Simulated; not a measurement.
## Electron–phonon renormalisation of the gap of WS2

Wanted: the zero-point renormalisation and temperature dependence of the gap of WS2. The cell was relaxed beforehand at this level; its volume lies 2.3 % under that of the starting entry.

Program: an electronic-structure code. Level of theory: DFT PBEsol, scalar-relativistic, plane waves, PAW; PAW set soft_1. Results are calculated unless marked as measured.

### Step 1. The starting structure

Symmetry: P-6m2, No. 187, hexagonal system. Conventional cell: a = 3.146 Å, b = 3.146 Å, c = 16.954 Å, α = 90.00°, β = 90.00°, γ = 120.00°. Nearest to W lie 6 S at 2.40 Å. Nearest to S lie 3 W at 2.40 Å. Farther neighbours and most contacts between anions are not listed.

### Step 2. Tight relaxation

The runs that follow take small differences, which need a base closer to rest than an ordinary relaxation gives.

File input.yaml:

```yaml
crystal:
  lattice:
    - [3.1459784793, 0.0, 0.0]
    - [-1.5729892396, 2.7244972828, 0.0]
    - [0.0, 0.0, 16.9543077619]
  atoms:
    - { symbol: W, position: [0.0, 0.0, 0.0] }
    - { symbol: S, position: [0.3333333333, 0.6666666667, 0.9075801297] }
    - { symbol: S, position: [0.3333333333, 0.6666666667, 0.0924198703] }
kpoints:
  mp_grid: { grid: [12, 12, 2] }
hamiltonian:
  xc: pbesol
  pseudopotentials: { kind: paw, paw: { folder: soft_1 }, xc_functional: pbe }
scf:
  occupations: { method: fixed }
output:
  forces: true
  stress: true
  eigenvalues: true
relax:
  adjacent_minimum: "off"
  f_tol: 0.001
  max_steps: 60
  cell: { stress_tol: 0.01 }
```

Command:

```
$ dft run input.yaml --threads 4 --pin off --max-ram 10240MiB --backend cpu --events-out ev --progress --plain --runs-dir out
```

Numbers of over 12 decimals in the logs are rounded to 6 here.

Output:

```text
Engine: dft, aarch64-unknown-linux-gnu
Pseudopotentials: kind: paw
Pseudopotential: W, paw, valence charge 14, recommended cutoff 420 eV (normal), soft_1/W.paw
Pseudopotential: S, paw, valence charge 6, recommended cutoff 420 eV (normal), soft_1/S.paw
Functional definition: PBEsol
  exchange = pbesol_x
  correlation = pbesol_c
Crystal: 3 atoms, lattice volume = 145.319 Å³
Basis set: ecut = 420 eV, 2841 PW (Γ), exchange–correlation on 48×48×240 points (8 copies of the dense FFT grid, shifted against one another)
Bands: 17, of which v1, the nominal top of the filled ones, is band 13 counted from 1 (12 counted from 0)
Symmetry: 12 space group operations
Space group: P-6m2 (ITA 187), of the structure as read, at distance tolerance 5.3e-5 Å
k-points: 38 of 288 (time reversal used)
Non-local potential: W, projectors of the file, l = 0: 3, l = 1: 2, l = 2: 2, l = 3: 1
Non-local potential: S, projectors of the file, l = 0: 2, l = 1: 2, l = 2: 1
PAW form: soft (Blöchl's): semilocal exchange-correlation on the pseudo side does not see the compensation charge
PAW frozen core: W, regenerated for the run's functional, and the local potential with it (the file was generated under x = pbe(κ = 0.804, μ = 0.219515), c = pbe(β = 0.066725))
PAW frozen core: S, regenerated for the run's functional, and the local potential with it (the file was generated under x = pbe(κ = 0.804, μ = 0.219515), c = pbe(β = 0.066725))
PAW one-centre angular grid: W, 590 points (default); XC on 64 Gauss nodes
PAW one-centre angular grid: S, 110 points (default); XC on 64 Gauss nodes
Initial density: superposition of atomic densities (neutral atoms: chi_scale 0, normalization atom)
Initial wavefunctions: pseudopotential atomic-orbital guess
Functional: x = pbesol(κ = 0.804, μ = 0.123457), c = pbesol(β = 0.046)
SCF iter   1: F=—  HF=-12030.508910 eV  |F-HF|=—  |Δ(HF+E_count)|=         —  Δρ=2.74e-2  dr2=1.28e0  ethr=3.10e-3  ⟨swp⟩=5.4  Hψ=3782  notcnv=0  defer=49
preconditioner: auto → none  [insulator: Δε(μ)=1.870 eV  Ē_g=9.131 eV  n_scr=10 (ndim 8)  ℏωp=13.1 eV  f_vac=0.599  ε∞_Penn≈3.0]
SCF iter   2: F=—  HF=-12030.095175 eV  |F-HF|=—  |Δ(HF+E_count)|=   4.14e-1  Δρ=1.06e-2  dr2=8.86e-2  ethr=3.10e-3  ⟨swp⟩=3.5  Hψ=1797  notcnv=0  defer=68
SCF iter   3: F=—  HF=-12030.073505 eV  |F-HF|=—  |Δ(HF+E_count)|=   2.17e-2  Δρ=4.65e-3  dr2=1.52e-2  ethr=3.41e-4  ⟨swp⟩=2.2  Hψ=1004  notcnv=0  defer=76
SCF iter   4: F=—  HF=-12030.070314 eV  |F-HF|=—  |Δ(HF+E_count)|=   3.19e-3  Δρ=6.99e-4  dr2=1.88e-3  ethr=5.85e-5  ⟨swp⟩=2.5  Hψ=1044  notcnv=0  defer=76
SCF iter   5: F=—  HF=-12030.070190 eV  |F-HF|=—  |Δ(HF+E_count)|=   1.24e-4  Δρ=4.83e-4  dr2=1.09e-3  ethr=7.23e-6  ⟨swp⟩=3.1  Hψ=1109  notcnv=0  defer=76
SCF iter   6: F=—  HF=-12030.070050 eV  |F-HF|=—  |Δ(HF+E_count)|=   1.40e-4  Δρ=2.20e-4  dr2=1.97e-4  ethr=4.18e-6  ⟨swp⟩=1.5  Hψ=710  notcnv=0  defer=75
SCF iter   7: F=—  HF=-12030.070021 eV  |F-HF|=—  |Δ(HF+E_count)|=   2.97e-5  Δρ=4.92e-5  dr2=6.90e-6  ethr=7.58e-7  ⟨swp⟩=2.0  Hψ=853  notcnv=0  defer=68
SCF iter   8: F=—  HF=-12030.069983 eV  |F-HF|=—  |Δ(HF+E_count)|=   3.82e-5  Δρ=7.89e-6  dr2=1.78e-7  ethr=2.65e-8  ⟨swp⟩=2.8  Hψ=1064  notcnv=0  defer=58
SCF iter   9: F=-12030.069983 eV  HF=-12030.069983 eV  |F-HF|=1.25e-9  |Δ(HF+E_count)|=   5.91e-9  Δρ=1.21e-6  dr2=1.84e-9  ethr=3.85e-10  ⟨swp⟩=10.3  Hψ=4482  notcnv=0
SCF 1 converged in 9 iterations: F = -12030.069983 eV  dr2 = 1.84e-9
  greatest PAW one-centre occupation: 0.999 electrons in one spin orbital (limit 2), on the W atom at site 0 (counted from 0), in its partial waves of l = 0
relax step   1: F+E_penalty+E_count = -12030.06998258 eV  Δ(F+E_penalty+E_count) = +0.000e0 eV  max|allowed force component| = 1.960e-3 eV/Å  Δτ_max = 0.0000 Å  P = -0.007 GPa  Ω = 145.319 Å³  (9 SCF iters, dr2 threshold 1.00e-7 eV, accepted)
Crystal: 3 atoms, lattice volume = 145.301 Å³
Initial density: handed on by an earlier stage of this run
Initial wavefunctions: those handed on with the density
iter 1 solved again at ethr=1.32e-9 eV; its pass at ethr=3.10e-3 eV (dr2=3.43e-7 eV) is discarded
SCF iter   1: F=—  HF=-12030.069977 eV  |F-HF|=—  |Δ(HF+E_count)|=         —  Δρ=8.33e-6  dr2=4.33e-7  ethr=1.32e-9  ⟨swp⟩=3.1  Hψ=3500  notcnv=0
preconditioner: auto → none  [insulator: Δε(μ)=1.937 eV  Ē_g=8.855 eV  n_scr=10 (ndim 8)  ℏωp=13.1 eV  f_vac=0.609  ε∞_Penn≈3.2]
SCF iter   2: F=—  HF=-12030.069985 eV  |F-HF|=—  |Δ(HF+E_count)|=   8.62e-6  Δρ=1.58e-5  dr2=1.46e-6  ethr=1.32e-9  ⟨swp⟩=3.9  Hψ=1310  notcnv=0
SCF iter   3: F=—  HF=-12030.069985 eV  |F-HF|=—  |Δ(HF+E_count)|=   2.31e-7  Δρ=1.97e-6  dr2=8.82e-9  ethr=1.32e-9  ⟨swp⟩=2.2  Hψ=964  notcnv=0
SCF iter   4: F=—  HF=-12030.069985 eV  |F-HF|=—  |Δ(HF+E_count)|=   1.49e-9  Δρ=6.33e-7  dr2=3.55e-10  ethr=3.39e-11  ⟨swp⟩=2.6  Hψ=1053  notcnv=0
SCF iter   5: F=-12030.069985 eV  HF=-12030.069985 eV  |F-HF|=7.28e-12  |Δ(HF+E_count)|=  9.46e-11  Δρ=1.54e-7  dr2=1.49e-11  ethr=1.00e-12  ⟨swp⟩=8.0  Hψ=3795  notcnv=0
SCF 2 converged in 5 iterations: F = -12030.069985 eV  dr2 = 1.49e-11
relax step   2: F+E_penalty+E_count = -12030.06998499 eV  Δ(F+E_penalty+E_count) = -2.414e-6 eV  max|allowed force component| = 3.481e-4 eV/Å  Δτ_max = 0.0000 Å  P = +0.002 GPa  Ω = 145.301 Å³  energy of the carried Pulay correction = +2.084e-6 eV  (5 SCF iters, dr2 threshold 2.40e-10 eV, accepted)
Initial wavefunctions: pseudopotential atomic-orbital guess (no wavefunctions were taken with the density)
iter 1 solved again at ethr=8.39e-7 eV; its pass at ethr=3.10e-3 eV (dr2=2.18e-4 eV) is discarded
SCF iter   1: F=—  HF=-12030.070025 eV  |F-HF|=—  |Δ(HF+E_count)|=         —  Δρ=9.92e-7  dr2=2.00e-9  ethr=8.39e-7  ⟨swp⟩=3.8  Hψ=5871  notcnv=0  defer=76
eigensolver tolerance schedule: the retry pair's looser diagonalisation over-reported the residual by 108853.50 of it (diagonalisation noise at an unbounded share of the residual, at the tolerance the schedule requests for it); recorded, not acted on — ethr = c·dr2/N_el stays at c = 1.0e-1
SCF iter   2: F=—  HF=-12030.069981 eV  |F-HF|=—  |Δ(HF+E_count)|=   4.37e-5  Δρ=1.53e-6  dr2=1.23e-8  ethr=7.71e-12  ⟨swp⟩=5.2  Hψ=2292  notcnv=0  defer=76
SCF iter   3: F=—  HF=-12030.069981 eV  |F-HF|=—  |Δ(HF+E_count)|=   1.88e-9  Δρ=4.43e-7  dr2=3.39e-10  ethr=7.71e-12  ⟨swp⟩=2.2  Hψ=991  notcnv=0  defer=76
SCF iter   4: F=—  HF=-12030.069981 eV  |F-HF|=—  |Δ(HF+E_count)|=  4.73e-11  Δρ=3.19e-7  dr2=2.14e-10  ethr=1.30e-12  ⟨swp⟩=1.8  Hψ=809  notcnv=0  defer=76
SCF iter   5: F=—  HF=-12030.069981 eV  |F-HF|=—  |Δ(HF+E_count)|=  2.91e-11  Δρ=7.83e-8  dr2=1.26e-11  ethr=1.00e-12  ⟨swp⟩=2.3  Hψ=988  notcnv=0  defer=76
SCF iter   6: F=—  HF=-12030.069981 eV  |F-HF|=—  |Δ(HF+E_count)|=  1.82e-12  Δρ=3.02e-8  dr2=2.47e-12  ethr=1.00e-12  ⟨swp⟩=1.0  Hψ=646  notcnv=0  defer=76
SCF iter   7: F=-12030.069981 eV  HF=-12030.069981 eV  |F-HF|=2.00e-11  |Δ(HF+E_count)|=  1.82e-12  Δρ=1.84e-8  dr2=8.32e-13  ethr=1.00e-12  ⟨swp⟩=13.2  Hψ=4863  notcnv=0
SCF 3 converged in 7 iterations: F = -12030.069981 eV  dr2 = 8.32e-13
relax step   3: F+E_penalty+E_count = -12030.06998092 eV  Δ(F+E_penalty+E_count) = +4.071e-6 eV  max|allowed force component| = 3.483e-4 eV/Å  Δτ_max = 0.0000 Å  P = +0.002 GPa  Ω = 145.301 Å³  stress off target by 2.89e-3 GPa  SCF on the basis re-selected at this cell (its energy is not comparable with the rows above)  (7 SCF iters)
basis re-selected at this cell: Δ(F+E_penalty+E_count) = +4.071e-6 eV, ΔP = -0.000 GPa vs the last step (what re-selecting the basis moved, of the pressure what is left beyond the Pulay correction that the steps carried, after the strain that the cell walked since its last selection, with what the two solves' SCF thresholds leave and, on support functions, any second-order correction that the steps lacked; it is no m [...]
SCF converged after 7 iterations
Free energy (F): -12030.069981 eV
Harris-Foulkes:  -12030.069981 eV  (|F-HF|=2.00e-11)
Internal energy: -12030.069981 eV  (E = F + TS)
E sigma→0 (E₀):  -12030.069981 eV
Fermi energy:    0.366105 eV
--- Per-component energies (eV) ---
  E_band       = -464.504368
  E_kinetic    = 634.950220
  E_local      = -12598.799417  (includes V_loc(G=0)·N_el)
  E_nonlocal   = 46.826206
  E_hartree    = 6016.705901
  E_xc         = -442.735593
  E_vxc        = -397.339606  (∫ρ·V_xc dr)
  E_paw        = -9635.712791  (= ΣΔE_a)
  E_vpaw       = -183.553783  (= ΣTr[D̂ρ^β])
  E_aug_tail   = 0.000155  (compensation charges beyond the density's cutoff)
  E_ewald      = 3948.349582
  E_core_change = 0.345757  (= ΣΔE_core)
  E_smearing   = -0.000000  (= −TS)
  E_closure    = 0.000000  (closes the sum)
  Σ components = -12030.069981   (vs F -12030.069981, Δ=0.00e0)
--- Forces (eV/Å), atoms counted from 1 ---
  atom   1  W      0.00000000     0.00000000     0.00000000
  atom   2  S      0.00000000    -0.00000000    -0.00034828
  atom   3  S      0.00000000    -0.00000000     0.00034828
  max |Σ_I F_I| component: 7.40e-17 eV/Å
--- Stress (GPa, compression-positive) ---
        0.002885      -0.000000      -0.000000
       -0.000000       0.002885       0.000000
       -0.000000       0.000000       0.001183
  P = ⅓ Tr σ = 0.0023 GPa (0.023 kbar)
--- Band table (eV; the first three rows and the last of 38) ---
  k-point 0: bands = [... 9 lower, -1.8163, -1.2038, -1.2038, 0.2405, 3.3566, 3.3566, 3.5339, 3.5339]
  k-point 1: bands = [... 9 lower, -1.8163, -1.2038, -1.2038, 0.2405, 3.3567, 3.3567, 3.5340, 3.5340]
  k-point 2: bands = [... 9 lower, -2.2099, -1.3932, -1.0193, 0.1915, 3.2209, 3.2457, 3.4232, 3.5806]
  k-point 37: bands = [... 9 lower, -3.5328, -2.9426, -2.0343, 0.3661, 2.3034, 3.6712, 4.5334, 6.1357]
--- Relaxed structure (2 steps of the walk, 2 accepted, 1 SCFs on fresh bases) ---
  F+E_penalty+E_count = -12030.06998092 eV   max|allowed force component| = 3.483e-4 eV/Å   (the final SCF, on the basis selected at the relaxed cell)
  cell:  # Å, volume = 145.3012 Å³
    - [3.145775, -2.8865507326065493e-11, 0.0]
    - [-1.572887, 2.724321, 0.0]
    - [0.0, 0.0, 16.954437]
  atoms:
    - { symbol: W, position: [0.0, -2.8783559898885975e-17, 0] }
    - { symbol: S, position: [0.333333, 0.666667, 0.907583] }
    - { symbol: S, position: [0.333333, 0.666667, 0.092417] }
```

Run time: 7.6 s. Hardware: 4 threads of Arm Neoverse V1, shared host; peak memory 0.45 GiB.

Little changed from the start: no atom moved by 0.005 Å and no cell edge by 0.1 %.

Numbers from this step:

```
free energy                         : -12030.0700 eV
pressure                            : 0.002318 GPa
energy per atom                     : -4010.0233 eV
volume per atom                     : 48.43 Å³/atom
VBM k                               : 0.3333, 0.3333, -0.5
CBM k                               : 0.3333, 0.3333, 0
gap on the ground-state mesh        : 1.937 eV
direct gap on the ground-state mesh : 1.937 eV
```

### Step 3. Curvature at the band edges

Central differences along 13 directions give the curvature at each extremum. Two step lengths are used, which the caption names.

File input.yaml:

```yaml
crystal:
  lattice:
    - [3.1457748409, 0.0, 0.0]
    - [-1.5728874204, 2.7243209268, 0.0]
    - [0.0, 0.0, 16.9544372557]
  atoms:
    - { symbol: W, position: [0.0, 0.0, 0.0] }
    - { symbol: S, position: [0.3333333333, 0.6666666667, 0.9075830683] }
    - { symbol: S, position: [0.3333333333, 0.6666666667, 0.0924169317] }
kpoints:
  mp_grid: { grid: [12, 12, 2] }
hamiltonian:
  xc: pbesol
  pseudopotentials: { kind: paw, paw: { folder: soft_1 }, xc_functional: pbe }
scf:
  occupations: { method: gaussian, width: 0.01 }
  n_extra_bands: 9
output:
  eigenvalues: true
  eigenstates:
    kpoints:
      - [0.333333333, 0.333333333, 0.0]
      - [0.337338658, 0.331330671, 0.0]
      - [0.333333333, 0.336802046, 0.0]
      - [0.333333333, 0.333333333, 0.02158706]
      - [0.336165526, 0.334369988, 0.0]
      - [0.336165526, 0.329464487, 0.0]
      - [0.336165526, 0.331917237, 0.015264356]
      - [0.336165526, 0.331917237, -0.015264356]
      [... 257 more points cut here ...]
checkpoint:
  read: start.run
  write: ck
  compress: false
  write_wavefunctions: false
  write_every: 100000
```

Output:

```text
Warning: checkpoint.read: basis.xc_grid differs: saved 2, current 1 (points along each axis for each point of the dense box; where the key is left out runs that use forces, runs that use the stress, dielectric runs by a finite field, finite-displacement phonons, runs of phonons.displacement_patterns under a GGA or a meta-GGA, phonons by method: dfpt, dielectric runs by the response, runs on support functions, runs on [...]
[...]
Crystal: 3 atoms, lattice volume = 145.301 Å³
Basis set: ecut = 420 eV, 2841 PW (Γ)
Bands: 22, of which v1, the nominal top of the filled ones, is band 13 counted from 1 (12 counted from 0)
Symmetry: 12 space group operations
[...]
k-points: 38 of 288 (time reversal used)
[...]
SCF iter   3: F=-12030.069993 eV  HF=-12030.069993 eV  |F-HF|=3.09e-10  |Δ(HF+E_count)|=  6.06e-10  Δρ=4.93e-7  dr2=4.12e-10  ethr=5.92e-12  ⟨swp⟩=1.0  Hψ=2055  notcnv=0
SCF 1 converged in 3 iterations: F = -12030.069993 eV  dr2 = 4.12e-10
[...]
NSCF: frozen V_eff on 265 k-points
SCF converged after 3 iterations
Free energy (F): -12030.069993 eV
[...]
Internal energy: -12030.069993 eV  (E = F + TS)
E sigma→0 (E₀):  -12030.069993 eV
Fermi energy:    1.334763 eV
[...]
--- Band table (eV; the first three rows and the last of 38) ---
  k-point 0: bands = [... 9 lower, -1.8163, -1.2038, -1.2038, 0.2405, 3.3567, 3.3567, 3.5339, 3.5339, ... 5 higher]
  k-point 1: bands = [... 9 lower, -1.8163, -1.2038, -1.2038, 0.2405, 3.3567, 3.3567, 3.5340, 3.5340, ... 5 higher]
  k-point 2: bands = [... 9 lower, -2.2099, -1.3932, -1.0193, 0.1916, 3.2209, 3.2457, 3.4233, 3.5806, ... 5 higher]
  k-point 37: bands = [... 9 lower, -3.5328, -2.9426, -2.0343, 0.3661, 2.3034, 3.6712, 4.5335, 6.1358, ... 5 higher]
```

Wall time 23 s (4 threads); peak memory 0.71 GiB; 93 s of CPU time.

This step gave:

* gap: 1.937 eV
* least direct gap at the extrema: 1.937 eV

Principal masses from central differences at 0.008 and 0.03 1/Å; none where several bands meet, where no mass tensor could be fitted or where the gap at the point is too small for a parabola; further search points (duplicates, points on the flank of a listed extremum, points without a mass tensor) are left out. Band extrema:

| band | point | k1 | k2 | k3 | valleys in the zone | degeneracy | E - E_VBM (eV) | direct gap there (eV) | m1 (m_e) | m2 (m_e) | m3 (m_e) | DOS mass of one valley (m_e) | conductivity mass (m_e) | non-parabolicity (1/eV) |
| --- | --- | --- | --- | --- | --- | --- | --- | --- | --- | --- | --- | --- | --- | --- |
| conduction | K | 0.3333 | 0.3333 | 0 | 2 | 1 | 1.937 | 1.937 | - | - | - | - | - | - |
| conduction | H | 0.3333 | 0.3333 | -0.5 | 2 | 1 | 1.937 | 1.937 | - | - | - | - | - | - |
| valence | H | 0.3333 | 0.3333 | -0.5 | 2 | 1 | 0 | 1.937 | - | - | - | - | - | - |
| valence | A | 0 | 0 | -0.5 | 1 | 1 | -0.1256 | 3.116 | - | - | - | - | - | - |

Cartesian directions of the cell. Directional masses, by row:

| band | point | branch from the edge | offset from the edge (eV) | m along 100 (m_e) | m along 010 (m_e) | m along 001 (m_e) | m along 110 (m_e) | m along 101 (m_e) | m along 011 (m_e) | m along 111 (m_e) |
| --- | --- | --- | --- | --- | --- | --- | --- | --- | --- | --- |
| conduction | K | 1 | 0 | 0.298 | 0.298 | - | 0.298 | 0.593 | 0.594 | 0.446 |
| conduction | H | 1 | 0 | 0.298 | 0.298 | - | 0.299 | 0.597 | 0.597 | 0.448 |
| valence | H | 1 | 0 | 0.401 | 0.401 | - | 0.401 | 0.808 | 0.808 | 0.602 |
| valence | A | 1 | 0 | 3.58 | 3.59 | - | 3.59 | 7.07 | 7.1 | 5.34 |

The band alignment (eV, zero at the valence-band maximum):

|  | energy (eV) |
| --- | --- |
| conduction K | 1.94 |
| conduction H | 1.94 |
| conduction Γ-K 0.50 | 2.02 |
| valence H | 0.00 |
| valence A | -0.13 |

The refined gap is 1.937 eV, within a few meV of the value on the ground-state mesh. Spin–orbit coupling is left out, and with these heavy atoms it can move the edges and change the masses.

(Part 1 of 4 ends here.)

[Launcher and loader lines and one remark on files are left out of these logs.]

[Logs are printed without paths, hosts, clocks, repeated set-up lines and the standing remarks that a program may print on its own settings, such as how far it seeks lower states.]

[Hosts, paths, dates, database ids (printed as entryN), source tags and the programs' standing remarks are cut or masked in the printed files.]
